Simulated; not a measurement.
# Lattice dynamics of Li2O (R-3m), part 3 of 3

Task: relax Li2O (R-3m), then find its harmonic phonons.

DFT PBE, scalar-relativistic, plane waves, PAW.

So far, highest frequency on the path or at a solved wavevector (cm⁻¹): step 6 (phonons on a q mesh) 714. The relaxed cell has a = 4.626 Å (conventional setting).

### 7. Finite displacements in a supercell

Finite displacements in a 2×2×2 supercell give force constants from forces alone. They are exact at the wavevectors that the supercell holds, where they check the linear-response result.

input.yaml

```yaml
crystal:
  lattice:
    - [1.6354877186, 0.9442492746, 2.6711472054]
    - [-1.6354877186, 0.9442492746, 2.6711472054]
    - [0.0, -1.8884985492, 2.6711472055]
  atoms:
    - { symbol: Li, position: [0.250011705, 0.250011705, 0.250011705] }
    - { symbol: Li, position: [0.749988295, 0.749988295, 0.749988295] }
    - { symbol: O, position: [0.0, 0.0, 0.0] }
kpoints:
  mp_grid: { grid: [8, 8, 8] }
hamiltonian:
  xc: pbe
scf:
  occupations: { method: fixed }
output:
  eigenvalues: true
phonons:
  method: fd
  supercell: [2, 2, 2]
  temperatures: { t_max: 1000, t_step: 50 }
  qpath:
    path:
      - [[0.0, 0.0, 0.0], [0.5, 0.50005078, 5.078e-05], [0.62501269, 0.62507617, 0.25006348]]
      - [[0.75003809, 0.37511427, 0.37507618], [0.0, 0.0, 0.0], [0.50002539, 0.50007618, 0.50005078], [0.75002539, 0.50010157, 0.25007618], [0.5, 0.50005078, 5.078e-05]]
    npoints: 10
  non_analytic_term:
    high_frequency_dielectric_tensor: [[2.9159, 0.0, 0.0], [0.0, 2.9159, 0.0], [0.0, 0.0, 2.9162]]
    born_effective_charges:
      - { species: Li, tensor: [[0.9052, 0.0, 0.0], [0.0, 0.9052, 0.0], [0.0, 0.0, 0.9053]] }
      - { species: Li, tensor: [[0.9052, 0.0, 0.0], [0.0, 0.9052, 0.0], [0.0, 0.0, 0.9053]] }
      - { species: O, tensor: [[-1.8105, 0.0, 0.0], [0.0, -1.8105, 0.0], [0.0, 0.0, -1.8105]] }
    source: "zone-centre run at this cell"
```

The run is started by

```sh
$ dft run input.yaml --threads 4 --pin off --max-ram 7168MiB --backend cpu --events-out ev --progress --plain --runs-dir out
```

Numbers of over 12 decimals in the logs are rounded to 6 here.

Log:

```text
[...]
Crystal: 24 atoms, lattice volume = 198.004 Å³
Basis set: ecut = 420 eV, 3839 PW (Γ), exchange–correlation on 90×90×90 points (8 copies of the dense FFT grid, shifted against one another)
Bands: 72, of which v1, the nominal top of the filled ones, is band 48 counted from 1 (47 counted from 0)
Symmetry: 96 space group operations
k-points: 13 of 64
[...]
SCF iter   1: F=—  HF=-7838.901982 eV  |F-HF|=—  |Δ(HF+E_count)|=         —  Δρ=5.86e-8  dr2=5.57e-12  ethr=1.00e-12  ⟨swp⟩=3.0  Hψ=2214  notcnv=0
[...]
SCF iter   2: F=-7838.901982 eV  HF=-7838.901982 eV  |F-HF|=9.09e-13  |Δ(HF+E_count)|=  9.09e-13  Δρ=1.76e-8  dr2=2.12e-13  ethr=1.00e-12  ⟨swp⟩=3.0  Hψ=1928  notcnv=0
SCF 1 converged in 2 iterations: F = -7838.901982 eV  dr2 = 2.12e-13
[...]
Symmetry: 2 space group operations
k-points: 24 of 64 (time reversal used)
[...]
SCF iter   7: F=-7838.901956 eV  HF=-7838.901956 eV  |F-HF|=0.00e0  |Δ(HF+E_count)|=  7.00e-11  Δρ=4.50e-8  dr2=2.84e-12  ethr=1.00e-12  ⟨swp⟩=4.0  Hψ=4965  notcnv=0
SCF 2 converged in 7 iterations: F = -7838.901956 eV  dr2 = 2.84e-12
[...]
SCF iter   8: F=-7838.901964 eV  HF=-7838.901964 eV  |F-HF|=9.09e-13  |Δ(HF+E_count)|=  4.27e-11  Δρ=5.51e-8  dr2=4.80e-12  ethr=1.00e-12  ⟨swp⟩=4.0  Hψ=5180  notcnv=0
SCF 3 converged in 8 iterations: F = -7838.901964 eV  dr2 = 4.80e-12
[...]
SCF iter  10: F=-7838.901966 eV  HF=-7838.901966 eV  |F-HF|=1.82e-12  |Δ(HF+E_count)|=  1.46e-11  Δρ=9.48e-9  dr2=1.32e-13  ethr=1.00e-12  ⟨swp⟩=3.0  Hψ=4982  notcnv=0
SCF 4 converged in 10 iterations: F = -7838.901966 eV  dr2 = 1.32e-13
[...]
SCF converged after 2 iterations
Free energy (F): -7838.901982 eV
[...]
Internal energy: -7838.901982 eV  (E = F + TS)
E sigma→0 (E₀):  -7838.901982 eV
Fermi energy:    2.901218 eV
[...]
--- Forces (eV/Å), atoms counted from 1 ---
  atom   1  Li     0.00000000    -0.00000000    -0.00064462
  atom   2  Li    -0.00000000     0.00000000     0.00064462
  atom   3  O      0.00000000    -0.00000000    -0.00000000
  atom   4  Li    -0.00000000    -0.00000000    -0.00064462
  atom   5  Li     0.00000000     0.00000000     0.00064462
  atom   6  O      0.00000000    -0.00000000    -0.00000000
  atom   7  Li    -0.00000000    -0.00000000    -0.00064462
  atom   8  Li     0.00000000     0.00000000     0.00064462
  atom   9  O     -0.00000000     0.00000000     0.00000000
  atom  10  Li     0.00000000    -0.00000000    -0.00064462
  atom  11  Li    -0.00000000     0.00000000     0.00064462
  atom  12  O     -0.00000000    -0.00000000    -0.00000000
  atom  13  Li     0.00000000    -0.00000000    -0.00064462
  atom  14  Li    -0.00000000     0.00000000     0.00064462
  atom  15  O      0.00000000    -0.00000000     0.00000000
  atom  16  Li    -0.00000000    -0.00000000    -0.00064462
  atom  17  Li     0.00000000     0.00000000     0.00064462
  atom  18  O      0.00000000     0.00000000     0.00000000
  atom  19  Li    -0.00000000    -0.00000000    -0.00064462
  atom  20  Li     0.00000000     0.00000000     0.00064462
  atom  21  O      0.00000000     0.00000000     0.00000000
  atom  22  Li    -0.00000000    -0.00000000    -0.00064462
  atom  23  Li    -0.00000000     0.00000000     0.00064462
  atom  24  O     -0.00000000     0.00000000     0.00000000
  max |Σ_I F_I| component: 1.85e-17 eV/Å
--- Band table (eV; the first three rows and the last of 13) ---
  k-point 0: bands = [... 44 lower, 2.4594, 2.9012, 2.9012, 2.9012, 7.8848, 7.8848, 7.8848, 8.1364, ... 20 higher]
  k-point 1: bands = [... 44 lower, 2.5176, 2.5179, 2.8306, 2.8306, 8.4697, 8.4697, 8.4697, 8.5552, ... 20 higher]
  k-point 2: bands = [... 44 lower, 2.6679, 2.6679, 2.6680, 2.6680, 9.5558, 9.5558, 9.8196, 9.8196, ... 20 higher]
  k-point 12: bands = [... 44 lower, 2.6682, 2.6682, 2.6682, 2.6682, 9.5561, 9.5561, 9.8194, 9.8194, ... 20 higher]
--- Phonons: 3 displaced members + reference (amplitude 0.0025 Å, Σ member SCF iterations 25) ---
  symmetry images taken by strict's conditions (phonons.symmetry_images: auto; settled by no image being taken that strict refuses)
  ASR residual: 5.902e-4 → 0.000e0 eV/Å²; symmetrization residual: 5.320e-5 eV/Å²
  largest component of a force at the reference: 6.4e-4 eV/Å
  ASR residual per site (eV/Å²): 1.43e-4 1.43e-4 5.90e-4
  Γ frequencies (cm⁻¹): 0.00 0.00 0.00 421.92 422.32 422.32 519.34 519.45 519.45
[...]
```

Wall time 21 s (4 threads of Arm Neoverse V1, shared host); peak memory 0.77 GiB; 79 s of CPU time.

Numbers from this step:

```yaml
atoms_in_the_supercell: 24
sum_rule_residual_before_enforcement: 5.90e-4 eV/Å²
```

Interpolated from a 2×2×2 supercell, rough between the solved points, with the LO-TO term (at Γ the limit along the path; where Γ stands inside the path, tables give the limit on arrival). The phonon branches at the labelled points (cm⁻¹):

| point | branch 1 | branch 2 | branch 3 | branch 4 | branch 5 | branch 6 | branch 7 | branch 8 | branch 9 |
| --- | --- | --- | --- | --- | --- | --- | --- | --- | --- |
| Γ | 0 | 0 | 0 | 422 | 422 | 519 | 519 | 519 | 692 |
| halfway | 182 | 182 | 340 | 384 | 385 | 397 | 546 | 547 | 694 |
| X | 215 | 260 | 261 | 356 | 357 | 460 | 573 | 574 | 714 |
| halfway | 216 | 273 | 284 | 353 | 367 | 451 | 566 | 574 | 704 |
| U | 221 | 307 | 335 | 342 | 388 | 427 | 547 | 578 | 676 |
| jump to K | 221 | 307 | 335 | 342 | 388 | 427 | 547 | 578 | 676 |
| halfway | 188 | 240 | 319 | 382 | 450 | 456 | 479 | 558 | 644 |
| Γ | 0 | 0 | 0 | 422 | 422 | 519 | 519 | 519 | 692 |
| halfway | 190 | 190 | 268 | 423 | 423 | 496 | 496 | 518 | 649 |
| L | 275 | 275 | 394 | 440 | 440 | 453 | 453 | 555 | 557 |
| halfway | 281 | 304 | 322 | 369 | 416 | 462 | 473 | 600 | 616 |
| W | 212 | 258 | 360 | 401 | 402 | 450 | 450 | 636 | 652 |
| halfway | 214 | 259 | 327 | 358 | 369 | 443 | 540 | 594 | 694 |
| X | 215 | 260 | 261 | 356 | 357 | 460 | 573 | 574 | 714 |

The phonon branches as a text plot (rows in cm⁻¹):

```
    700 |****************            ****                    ****
    670 |                **      ****    ***               **
    640 |                  **  **           **         *****
    610 |                    **               *      ****   **
    580 |         **************               **  ***        ***
    551 |    *****      ***     **              ****          *
    521 |****              **     **************            **
    491 |  *                 ** ****       ****     **
    461 |   *       ****       ***             *************  ***
    432 |**  **  ***    ***  *** *********************     ***
    402 |  *****          *****  ****           ***** ******
    372 |      ****** **** ******              *   * **** ******
    342 |      **    *******                  *     ** ***   * **
    313 |        *      *** *   *            *       **       *
    283 |    **        **    *** *              *********      *
    253 |         *****         *           * **       **********
    223 |   *   **  ************  **       * *           ********
    193 |      *                **          *
    164 |  * **                  ***      **
    134 |                         ***     *
    104 |   *                       *    *
     74 | **                        **   *
     45 | *                          *  *
     15 |*                            **
         Γ           X  U|K            Γ         L        W     X
```

Tetrahedra on a 24×24×24 mesh, mean over bins of 10 cm-1. Interpolated from a 2×2×2 supercell, rough between the solved points. Table of phonon density of states by wavenumber; read off at these points:

wavenumber (cm⁻¹), phonon density of states (1/cm⁻¹/cell) and a bar:
```
        5     0.0000 
       25     0.0000 
       55     0.0003 
       75     0.0005 
      105     0.0010 #
      125     0.0015 #
      155     0.0026 ##
      175     0.0036 ###
      205     0.0060 #####
      225     0.0188 ##############
      235     0.0210 ################
      245     0.0169 #############
      265     0.0224 #################
      275     0.0215 ################
      295     0.0174 #############
      325     0.0135 ##########
      345     0.0202 ###############
      375     0.0398 ##############################
      395     0.0304 #######################
      425     0.0229 #################
      435     0.0317 ########################
      445     0.0214 ################
      475     0.0154 ############
      495     0.0132 ##########
      515     0.0135 ##########
      545     0.0154 ############
      565     0.0157 ############
      575     0.0176 #############
      595     0.0135 ##########
      615     0.0111 ########
      645     0.0114 #########
      665     0.0108 ########
      695     0.0059 ####
      715     0.0006
```

At Γ the two methods differ by at most 0.0 cm⁻¹.

### 8. Results

```
space group after relaxation (within 0.01 Å)            : Fm-3m
volume per atom                                         : 8.25 Å³
gap on the k-mesh                                       : 4.98 eV
highest optical mode at the zone centre (no LO-TO term) : 519 cm⁻¹
top of the zone-centre spectrum with the field          : 692 cm⁻¹
lowest optical zone-centre mode                         : 422 cm⁻¹
mean high-frequency dielectric constant                 : 2.92
mean static dielectric constant                         : 7.84
largest Born charge (third of the trace)                : -1.81 e
lowest mode on the q mesh (acoustic modes at Γ apart)   : 173 cm⁻¹
highest frequency on the path or at a solved wavevector : 714 cm⁻¹
zero-point energy per atom                              : 78 meV
heat capacity at 300 K                                  : 17.8 J/(mol atoms K)
vibrational entropy at 300 K                            : 13.1 J/(mol atoms K)
Debye temperature (second moment)                       : 819 K
imaginary modes on the 4×4×4 q mesh                     : none
```

What this shows: The structure is a minimum as far as tested: no mode is imaginary at the 13 irreducible wavevectors of the 4×4×4 mesh, and the softest away from the acoustic zeros lies at 173 cm⁻¹. Without the field, the optical modes at Γ span 422 to 519 cm⁻¹. The highest mode in this list at Γ, 519.5 cm⁻¹, is mostly motion of Li (100 % of the kinetic energy). With the macroscopic field of the longitudinal modes the top of the zone-centre spectrum lies at 692 cm⁻¹, against 519 cm⁻¹ without it. Lattice motion raises the mean dielectric constant from 2.916 to 7.835. The strongest infrared line is at 422 cm⁻¹. Finite displacements and linear response differ by 0.0 cm⁻¹ in the highest zone-centre mode. The relaxed cell left the space group of the starting entry, even within 0.1 Å, so it may not be the phase that the entry, or a measurement on it, describes. The program warns that the interpolation holds no quadrupole term, so branches close to Γ can be off in this crystal. These are harmonic frequencies at zero temperature: anharmonic shifts, linewidths and thermal expansion are left out.

[Logs are printed without paths, hosts, clocks, repeated set-up lines and the standing remarks that a program may print on its own settings, such as how far it seeks lower states.]

[Hosts, paths, dates, database ids (printed as entryN), source tags and the programs' standing remarks are cut or masked in the printed files.]
